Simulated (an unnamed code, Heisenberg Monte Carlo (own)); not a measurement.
**KNiF3: the spin model worked by hand**

Given the computed couplings of KNiF3, work out by hand what they imply, and check the program's own numbers.

Calculated with the unnamed code; PBEsol with U = 6 eV on Ni d; plane-wave spin-polarised DFT, collinear, default PAW files, exchange couplings from one run's states.

**What experiment says.**

For KNiF3, cubic perovskite (literature value for the cubic antiferromagnet), “Incipient geometric lattice instability of cubic fluoroperovskites” (2021, arxiv:2110.13026) quotes earlier work: ordering temperature (Neel temperature) 244.8 K.

In doubt: couplings from runs with rigid moments are approximate, which bears on exchange couplings and what follows from them.

## 1. Set-up

Symmetry: Pm-3m, No. 221, cubic system. The conventional cell has a = 4.008 Å, b = 4.008 Å, c = 4.008 Å, α = 90.00°, β = 90.00°, γ = 90.00°. Nearest to K lie 12 F at 2.83 Å. Ni has 6 F at 2.00 Å nearest. Nearest to F lie 2 Ni at 2.00 Å and 4 K at 2.83 Å. Farther neighbours and most contacts between anions are not listed.

## 2. Given

The input, input.yaml:

```yaml
crystal:
  lattice:
    - [8.01614306, 0.0, 0.0]
    - [4.00807153, 4.00807153, 0.0]
    - [4.00807153, 0.0, 4.00807153]
  atoms:
    - { symbol: K, position: [0.0, 0.0, 0.0] }
    - { symbol: K, position: [0.5, 0.0, 0.0] }
    - { symbol: Ni, position: [0.75, 0.5, 0.5], spin: 1.7 }
    - { symbol: Ni, position: [0.25, 0.5, 0.5], spin: -1.7 }
    - { symbol: F, position: [0.5, 0.5, 0.5] }
    - { symbol: F, position: [0.0, 0.5, 0.5] }
    - { symbol: F, position: [0.0, 0.0, 0.5] }
    - { symbol: F, position: [0.5, 0.0, 0.5] }
    - { symbol: F, position: [0.0, 0.5, 0.0] }
    - { symbol: F, position: [0.5, 0.5, 0.0] }
magnetization:
  spin_polarized: true
kpoints:
  mp_grid: { grid: [4, 8, 8] }
  band_path:
    path:
      - [0.0, 0.0, 0.0]
      - [0.0, 0.5, 0.0]
      - [0.25, 0.625, 0.25]
      - [0.75, 0.75, 0.375]
      - [0.0, 0.0, 0.0]
      - [0.5, 0.5, 0.5]
      - [0.5, 0.75, 0.25]
    npoints: 11
hamiltonian:
  xc: pbesol
  hubbard:
    sites: [{ species: Ni, l: d, u_eff: 6.0, starting_ns: occupation_matrices }]
    projectors: ortho-atomic
scf:
  occupations: { method: fermi_dirac, width: 0.05 }
  lower_state_search: "off"
output:
  write_bands: true
  eigenstates:
    nscf_kmesh: { grid: [4, 8, 8] }
    top_band: c96
    exchange_couplings: { magnetic: [{ species: Ni }] }
checkpoint:
  read: ground.run
```

The run is started by

```bash
$ dft run input.yaml --threads 4 --pin off --max-ram 15360MiB --backend cpu --events-out ev --progress --plain --runs-dir out
```

Numbers of over 12 decimals in the logs are rounded to 6 here.

Output:

```text
[...]
k-point 0 ↑: bands = [... 44 lower, 3.6247, 3.7311, 3.7311, 3.7311, 9.6880, 9.6880, 9.9912, 13.7923, ... 8 higher]
  k-point 1 ↑: bands = [... 44 lower, 3.6979, 3.7073, 3.7218, 3.7218, 9.5973, 9.6885, 10.2964, 13.8818, ... 8 higher]
  k-point 2 ↑: bands = [... 44 lower, 3.6157, 3.6526, 3.7508, 3.7508, 9.3874, 9.6890, 11.1233, 13.9832, ... 8 higher]
  k-point 18 ↓: bands = [... 44 lower, 3.6237, 3.6237, 3.9487, 3.9487, 9.4913, 9.4913, 12.4407, 12.5438, ... 8 higher]
Occupation matrices written to <dir>
[key lines of the parts left out:]
SCF converged after 16 iterations
Magnetization: 0.0000 μB (48.0000 up, 48.0000 down)
Free energy (F): -19447.848761 eV
Fermi energy:    6.588307 eV
```

Run time: 3.4 min. Hardware: 4 threads of Arm Neoverse V2, shared host; peak memory 2.1 GiB.

This run about the antiferromagnetic state, at constrained moments, gave the couplings below. The convention is E = −Σ J_ij e_i·e_j over ordered pairs of unit vectors, so every pair counts twice and J > 0 favours parallel moments. The Ni atoms that carry the moments see the same couplings, so one of them stands for all; s is +1 for neighbours whose moment is parallel in this state and −1 for opposed ones.

```csv
distance (Å),neighbours z,s,J (meV)
4.01,6,-1,-5.73
5.67,12,+1,-0.0969
```

Shells beyond 5.67 Å are left out: from this cut on the running sum stays, over the next shells, within 2.5 % of the sum out to 9.8 Å, so closeness to the program's value is partly built in; the exercise shows the formula.

## 3. Mean-field temperature

In mean field each spin sees h = 2 J₀ m along its own direction, with J₀ = Σ z s J (the 2 comes from counting each pair twice). For classical unit spins m = coth x − 1/x with x = h/k_BT, which is x/3 for small x, so order sets in at k_BT = 2 J₀/3.

| distance (Å) | z × s × J | term (meV) | running J₀ (meV) | 2 J₀/3k_B (K) |
| --- | --- | --- | --- | --- |
| 4.01 | 6 × (-1) × (-5.73) | 34.4 | 34.4 | 266 |
| 5.67 | 12 × (+1) × (-0.0969) | -1.16 | 33.2 | 257 |

With k_B = 0.08617 meV/K: T = 2 × 33.22 / (3 × 0.08617) = 257 K. The program, summing all shells, gives 260 K.

## 4. A check against total energies

The energy of a collinear order is −Σ z s J a spin, with the signs s of that order. Summed by program over every pair out to 9.8 Å, against the free energies of self-consistent runs at a smearing of 0.05 eV (meV a magnetic atom, above «antiferro q=(1/2,1/2,1/2) +−»; q in fractions of the reciprocal vectors of the smallest cell):

| typed order | from the couplings | self-consistent | largest moment (μB) |
| --- | --- | --- | --- |
| antiferro q=(0,1/2,1/2) +− | 21.4 | 21.9 | 1.73 |
| antiferro q=(0,0,1/2) +− | 44.2 | 45.4 | 1.75 |
| ferro + | 68.7 | 71.0 | 1.76 |

## 5. Results

```yaml
j0_from_the_table: 33.2 meV
mean_field_temperature_by_hand: 257 K
mean_field_temperature_of_the_program: 260 K
```

**Reading.** The table gives J₀ = 33.2 meV and a mean-field temperature of 257 K, 1.1 % from the program's value. Summed by distance, the neighbours at 4.01 Å support the order most, with 34.4 meV. The couplings miss the energies of the other orders by up to 3 %; leaving out the last 1 Å of pairs moves the sums by up to 0.0475 meV. Fluctuations lower the estimate: 170 K by Tyablikov, 173 K by Monte Carlo (own code), smoothed heat-capacity peak and 191 K by its susceptibility peak, against 260 K in mean field.

To bear in mind: The temperatures are classical; the common factor (S+1)/S = 2 would raise each of them, so which level comes nearest to experiment can rest on a cancellation. On simple test lattices, Monte Carlo cells of this size put the heat-capacity peak about 5 % under the transition. In sibling runs with other settings (the kind of rotation, the Hubbard U, the functional and Hund's J; 2 of 7 at rigid moments) the mean-field temperature, where this order stays the lowest by its couplings, runs from 172 to 707 K. This exercise is set only for crystals whose listed pairs give the program's mean-field value within 4 %, so that agreement is no test of the method. Temperatures are for classical spins of fixed length. The cell is a computed entry of a database, at its computed volume; whether it is the phase that this substance takes at low temperature was not checked, so the results belong to this structure alone. The program's own search for lower states was off in the run that this rests on.

Computed beside measured:

| quantity | measured | mean field, by hand | Tyablikov | Monte Carlo (own code), smoothed heat-capacity peak | its susceptibility peak |
| --- | --- | --- | --- | --- | --- |
| ordering temperature (K) | 244.8 | 257 (+5.0 %) | 170 (-30.4 %) | 173 (-29.4 %) | 191 (-22.1 %) |

Measured values from arxiv:2110.13026 (2021).

**Verdict.** For the ordering temperature, of the levels listed nearest comes mean field, by hand (+5.0 %) and farthest Tyablikov (-30.4 %). No cell relaxation is part of this session.

[Logs and program files are shortened in this print: banners, set-up blocks, solver, clock and traceback lines can be left out without a mark of their own.]

[Logs are printed without paths, hosts, clocks, repeated set-up lines and the standing remarks that a program may print on its own settings, such as how far it seeks lower states.]

[Hosts, paths, dates, database ids (printed as entryN), source tags and the programs' standing remarks are cut or masked in the printed files.]

[Where a cell is said to come from a database of computed structures, the database is the Materials Project.]
